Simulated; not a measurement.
## Polarisability and absorbance of two-dimensional CdF2 (model structure)

A sheet has no bulk dielectric constant, so the results for CdF2 (model structure) are given per area. The structure is a model built here, which may or may not match a known phase.

Calculated with an electronic-structure code; DFT, PBE, plane-wave PAW, default files, scalar-relativistic, independent-particle optical response without local fields.

Report form: the programs' logs are mostly left out.

### Step 1. The structure

The cell holds 3 atoms: 1 Cd and 2 F. Cell: a = 3.128 Å, b = 3.128 Å, c = 28.211 Å, α = 90.0°, β = 90.0°, γ = 90.0°. All Cl replaced by F in a single layer of CdCl2. Vacuum lies along c. The height across the vacuum is the one that the program set for its solve, not the one typed.

### Step 2. Relaxation

The structure was built or cut out here, so it is relaxed before any spectrum is computed.

This step: DFT, PBE, plane-wave PAW, default files, scalar-relativistic, relaxation.

input.yaml reads:

```yaml
crystal:
  lattice:
    - [3.12810118, 0.0, 0.0]
    - [0.0, 3.12810118, 0.0]
    - [0.0, 0.0, 18.87485745]
  atoms:
    - { symbol: Cd, position: [0.0, 0.0, 0.5] }
    - { symbol: F, position: [0.5, 0.0, 0.44157016] }
    - { symbol: F, position: [0.0, 0.5, 0.55842984] }
  periodic: [true, true, false]
kpoints:
  mp_grid: { grid: [7, 7, 1] }
scf:
  occupations: { method: fermi_dirac, width: 0.05 }
hamiltonian:
  xc: pbe
  pseudopotentials: { kind: paw }
output:
  forces: true
  stress: true
relax:
  f_tol: 0.02
  max_steps: 50
  cell: {}
```

Command:

```bash
> dft run input.yaml --threads 4 --pin off --max-ram 8192MiB --backend cpu --events-out ev --progress --plain --runs-dir out
```

It took 16 s on 4 threads of Intel Xeon Platinum 8559C (Emerald Rapids), shared host; peak memory 0.65 GiB; 59 s of CPU time.

With the open boundary the program solves in a cell lengthened to 28.2 Å along the normal; volumes below are of that cell.

Step by step:

```
step  energy less that of the first step (eV)  largest force component (eV/Å)  volume (Å³)
   1                                   0.0000                          4.5251       276.05
   2                                  -1.4026                          1.2588       303.74
   3                                  -1.6333                          0.3303       326.29
   4                                  -1.6527                          0.0777       342.06
   5                                  -1.6558                          0.0499       339.14
   6                                  -1.6564                          0.0001       338.69
  7*                                  -1.8131                          0.0069       338.69
   8                                  -1.8888                          0.0023       359.68
   9                                  -1.9148                          0.0601       391.02
  10                                  -1.9150                          0.0193       391.43
  11                                  -1.9149                          0.0002       391.59
 12*                                  -1.9861                          0.0001       391.59
  13                                  -1.9943                          0.0237       413.59
  14                                  -1.9924                          0.0004       417.28
 15*                                  -2.0088                          0.0003       417.28
  16                                  -2.0078                          0.0014       420.75
 17*                                  -2.0093                          0.0014       420.75
```

Relaxation steps marked * repeat the geometry before them on a plane-wave basis chosen anew for their cell, so energy and pressure can jump there.

The run keeps the 8 symmetry operations that it works with, so distortions that break them were not tested.

```
cell as run  before  after   change
      a (Å)   3.128  3.862  +23.5 %
      b (Å)   3.128  3.862  +23.5 %
```

The atoms that moved most (Å, along periodic axes as changes of fractional coordinates times the final cell, across vacuum about the mean position):

```
atom     dx     dy      dz  length
  F3  0.000  0.000  -0.166   0.166
  F2  0.000  0.000   0.166   0.166
```

Final coordinates:

```xyz
3
Lattice="3.8619 0.0000 0.0000 0.0000 3.8619 0.0000 0.0000 0.0000 28.2114" Properties=species:S:1:pos:R:3
Cd    0.0000    0.0000    9.4374
F     1.9309    0.0000    8.5010
F     0.0000    1.9309   10.3738
```

The relaxation ends with a largest force component of 0.0014 eV/Å.

### Step 3. Ground state and bands

First the ground state: is it a metal or has it a gap?

This step: DFT, PBE, plane-wave PAW, default files, scalar-relativistic, ground state.

The cell differs from the one that the last finished run ended in (c 28.211 → 16.870 Å).

input.yaml reads:

```yaml
crystal:
  lattice:
    - [3.8618875884, 0.0, 0.0]
    - [0.0, 3.8618875884, 0.0]
    - [0.0, 0.0, 16.87]
  atoms:
    - { symbol: Cd, position: [0.0, 0.0, 0.5] }
    - { symbol: F, position: [0.5, 0.0, 0.4444920907] }
    - { symbol: F, position: [0.0, 0.5, 0.5555079093] }
kpoints:
  mp_grid: { grid: [6, 6, 1] }
  band_path:
    path: [[0.5, 0.5, 0.0], [0.0, 0.0, 0.0], [0.0, 0.5, 0.0], [0.5, 0.5, 0.0]]
    npoints: 20
scf:
  occupations: { method: fermi_dirac, width: 0.05 }
  n_extra_bands: 7
hamiltonian:
  xc: pbe
  pseudopotentials: { kind: paw }
output:
  forces: true
  stress: true
  populations: true
  write_bands: true
  write_density: true
  write_potential: true
  elf: true
  volumetric_format: npy
```

Wall time 2.5 s (4 threads); peak memory 0.61 GiB; 9 s of CPU time.

Read-outs, printed or worked out from the files:

```
free energy                  : -9871.5072 eV
Fermi energy                 : -4.156 eV
gap by band count            : 3.818 eV
electrons                    : 34
symmetry operations          : 8
gap on the k-mesh            : 3.818 eV
gap on the path              : 3.819 eV
least direct gap on the path : 3.952 eV
```

There is a gap, 3.82 eV on the path, so no carriers' term is needed.

Electronic bands along the path, in eV, zero at the Fermi level; v1 is the highest filled band, c1 the lowest empty one:

```
  point     v4     v3     v2     v1    c1    c2    c3    c4
      M  -3.03  -2.61  -2.54  -2.53  5.95  7.37  7.37  8.59
halfway  -3.03  -2.45  -2.45  -2.03  3.48  6.34  7.53  8.36
      Γ  -3.07  -2.23  -2.23  -2.10  1.85  5.04  6.36  7.16
halfway  -3.01  -2.47  -2.27  -2.00  2.71  5.68  6.95  7.78
      X  -2.81  -2.58  -2.33  -2.02  3.96  6.50  6.82  8.34
halfway  -3.18  -2.56  -2.43  -2.17  4.70  6.87  7.47  8.99
      M  -3.03  -2.61  -2.54  -2.53  5.95  7.37  7.37  8.59
```

Valence density in the ca plane at fractional y = 0.000, with atoms of Cd and F within 0.2 Å of it. It is the smooth field of the valence electrons, not physical close to the nuclei.

Ten steps, logarithmic in the rise over the least value, from '0' (0 e/Å³) to '9' (22 e/Å³), each cell a mean:
```
00000000000000000002689741000000000000000000
00000000000000000001356420000000000000000000
00000000000000000012222100000000000000000000
00000000000000000146531000000000000000000000
00000000000000000268741000000000000000000000
00000000000000000257741000000000000000000000
00000000000000000124321000000000000000000000
00000000000000000001234310000000000000000000
00000000000000000001478630000000000000000000
00000000000000000002699841000000000000000000
```
Atoms in or near the plane, at fractional coordinates: Cd at (0.50, 0.00), F at (0.44, 0.50).

ELF in the ca plane at fractional y = 0.000, with atoms of Cd and F within 0.2 Å of it. It is the smooth field of the valence electrons, not physical close to the nuclei.

Values, 6 rows by 16 columns, each cell a mean:
```
0.00 0.00 0.00 0.00 0.00 0.00 0.05 0.38 0.50 0.08 0.00 0.00 0.00 0.00 0.00 0.00
0.00 0.00 0.00 0.00 0.00 0.04 0.33 0.34 0.17 0.04 0.00 0.00 0.00 0.00 0.00 0.00
0.00 0.00 0.00 0.00 0.00 0.09 0.66 0.68 0.18 0.01 0.00 0.00 0.00 0.00 0.00 0.00
0.00 0.00 0.00 0.00 0.00 0.08 0.61 0.66 0.14 0.01 0.00 0.00 0.00 0.00 0.00 0.00
0.00 0.00 0.00 0.00 0.00 0.02 0.19 0.25 0.26 0.06 0.00 0.00 0.00 0.00 0.00 0.00
0.00 0.00 0.00 0.00 0.00 0.00 0.05 0.46 0.58 0.09 0.00 0.00 0.00 0.00 0.00 0.00
```
Atoms in or near the plane, at fractional coordinates: Cd at (0.50, 0.00), F at (0.44, 0.50).

### Step 4. Spectrum

With the density converged, the vertical transitions are summed over the zone.

This step: DFT, PBE, plane-wave PAW, default files, scalar-relativistic, independent-particle optical response without local fields.

input.yaml, the sections that differ from step 3:

```yaml
kpoints:
  mp_grid: { grid: [6, 6, 1] }
scf:
  occupations: { method: fixed }
output:
  optics:
    e_range: [0, 15]
    de: 0.05
    sigma: 0.2
    nscf_kmesh: { grid: [16, 16, 1] }
    bands: { spectra_wanted_up_to: 15 }
# crystal, hamiltonian: as in step 3
```

Run time: 16 s. Hardware: 4 threads; peak memory 1.1 GiB.

Numbers from this step:

```
static polarisability along x                         : 0.4667 Å
onset (0.5 % absorbance, or the direct gap if higher) : 3.985 eV
strongest absorbance peak                             : 13.88 eV
peak absorbance                                       : 4.008 %
least direct gap on the mesh                          : 3.952 eV
bands summed                                          : 50
spectra valid up to                                   : 20.19 eV
program's estimate of the k-sum error in Im epsilon   : 0.69 %
electrons in the f-sum                                : 6.733
```

Absorbance of the free sheet, E ∥ x or y against photon energy; read off at these points:

```
photon energy (eV)  absorbance of the free sheet, E ∥ x or y (%)
              3.50                                        2.0e-4
              4.00                                         0.554
              4.50                                          1.29
              5.00                                          1.19
              5.50                                          1.30
              6.00                                          1.35
              6.50                                          1.54
              6.75                                          1.77
              7.00                                          1.47
              7.50                                          1.26
              8.00                                         0.904
              8.50                                          1.63
              9.00                                          1.81
              9.50                                          2.72
              9.90                                          3.26
             10.00                                          3.20
             10.50                                          2.88
             11.00                                          2.97
             11.50                                          2.37
             12.00                                          2.24
             12.50                                          2.65
             13.00                                          3.03
             13.50                                          3.14
             13.90                                          4.00
             14.00                                          3.86
             14.50                                          2.60
             15.00                                          2.45
```

Table of Im polarisability per area, E ∥ x or y by photon energy; read off at these points:

```
photon energy (eV)  Im polarisability per area, E ∥ x or y (Å)
              3.00                                           0
              3.50                                      9.1e-5
              4.00                                       0.219
              4.30                                       0.499
              4.50                                       0.456
              5.00                                       0.377
              5.50                                       0.377
              6.00                                       0.357
              6.50                                       0.379
              6.70                                       0.419
              7.00                                       0.334
              7.50                                       0.267
              8.00                                       0.179
              8.50                                       0.305
              9.00                                       0.322
              9.50                                       0.462
              9.90                                       0.535
             10.00                                       0.519
             10.50                                       0.444
             11.00                                       0.438
             11.50                                       0.332
             12.00                                       0.300
             12.50                                       0.343
             13.00                                       0.377
             13.50                                       0.378
             13.85                                       0.473
             14.00                                       0.451
             14.50                                       0.289
             15.00                                       0.263
```

The Re polarisability per area, E ∥ x or y by photon energy:

photon energy (eV), Re polarisability per area, E ∥ x or y (Å) and a bar from the least value:
```
      0.0      0.467 ################
      0.5      0.469 ################
      1.0      0.474 ################
      1.5      0.485 ################
      2.0      0.502 #################
      2.5      0.528 #################
      3.0      0.571 ###################
      3.5      0.658 ######################
      4.0      0.929 ##############################
      4.5      0.546 ##################
      5.0      0.493 ################
      5.5      0.412 ##############
      6.0      0.388 #############
      6.5      0.381 #############
      7.0      0.246 #########
      7.5      0.242 ########
      8.0      0.346 ############
      8.5      0.399 #############
      9.0      0.407 ##############
      9.5      0.403 ##############
     10.0      0.226 ########
     10.5      0.194 #######
     11.0      0.097 ####
     11.5      0.095 ####
     12.0      0.152 ######
     12.5      0.197 #######
     13.0      0.126 #####
     13.5      0.166 ######
     14.0      0.006 #
     14.5     -0.030 
     15.0      0.019 ##
```

### Step 5. Static response with local fields

Perturbation theory gives the static response with local fields and the functional's kernel, and it needs no empty bands.

This step: DFT, PBE, plane-wave PAW, default files, scalar-relativistic, static field response by perturbation theory with local fields.

input.yaml, the sections that differ from step 4:

```yaml
crystal:
  lattice:
    - [3.8618875884, 0.0, 0.0]
    - [0.0, 3.8618875884, 0.0]
    - [0.0, 0.0, 16.87]
  atoms:
    - { symbol: Cd, position: [0.0, 0.0, 0.5] }
    - { symbol: F, position: [0.5, 0.0, 0.4444920907] }
    - { symbol: F, position: [0.0, 0.5, 0.5555079093] }
  periodic: [true, true, false]
dielectric: {}
# kpoints, scf, hamiltonian: as in step 4
# output: removed
```

Wall time 15 s (4 threads); peak memory 1 GiB; 56 s of CPU time.

Numbers from this step:

* static polarisability along x: 0.4377 Å

Polarisability per area with local fields (Å):

```
0.4377 0.0000 0.0000
0.0000 0.4377 0.0000
0.0000 0.0000 0.1611
```

Diagonal elements. Born, by row:

```
atom  Z*xx (e)  Z*yy (e)  Z*zz (e)
 Cd1     2.419     2.419     0.824
  F2    -1.731    -0.688    -0.412
  F3    -0.688    -1.731    -0.412
```

The principal values of the polarisability per area with local fields are 0.1611, 0.4377 and 0.4377 Å.

### Step 6. Outcome

```yaml
gap_on_the_path: 3.82 eV
least_direct_gap_on_the_path: 3.95 eV
static_polarisability_along_x: 0.467 Å
onset_0p5_absorbance_or_the_direct_gap_if_higher: 3.98 eV
strongest_absorbance_peak: 13.9 eV
peak_absorbance: 4.01 %
static_polarisability_along_x_static_response_with_local_fields: 0.438 Å
```

In words: At this level (PBE, independent particles) the CdF2 sheet has a static in-plane polarisability of 0.47 Å (0.44 Å with local fields) and absorbs 0.0 % of green light at normal incidence. The gap is indirect (3.82 eV), so absorption without phonons can begin only at the direct gap of 3.95 eV. In the base run the highest peak of the absorbance is 4.0 % of normally incident light, at 13.88 eV (E ∥ x, up to 15 eV). With local fields and the functional's kernel the static response is 0.438 against 0.467 for independent particles (-6 %). In the base spectrum excitons and phonon-assisted transitions are missing, and so are local fields; PBE gaps are as a rule too small, which pulls the onset down and the polarisability up. In the base run ε includes the program's bounded estimate of what the bands above those summed add. In the base run the cell is 16.9 Å high, and the in-plane polarisability is (ε − 1) times that height over 4π; a run in another cell uses its own height.

[Logs are printed without paths, hosts, clocks, repeated set-up lines and the standing remarks that a program may print on its own settings, such as how far it seeks lower states.]

[Hosts, paths, dates, database ids (printed as entryN), source tags and the programs' standing remarks are cut or masked in the printed files.]
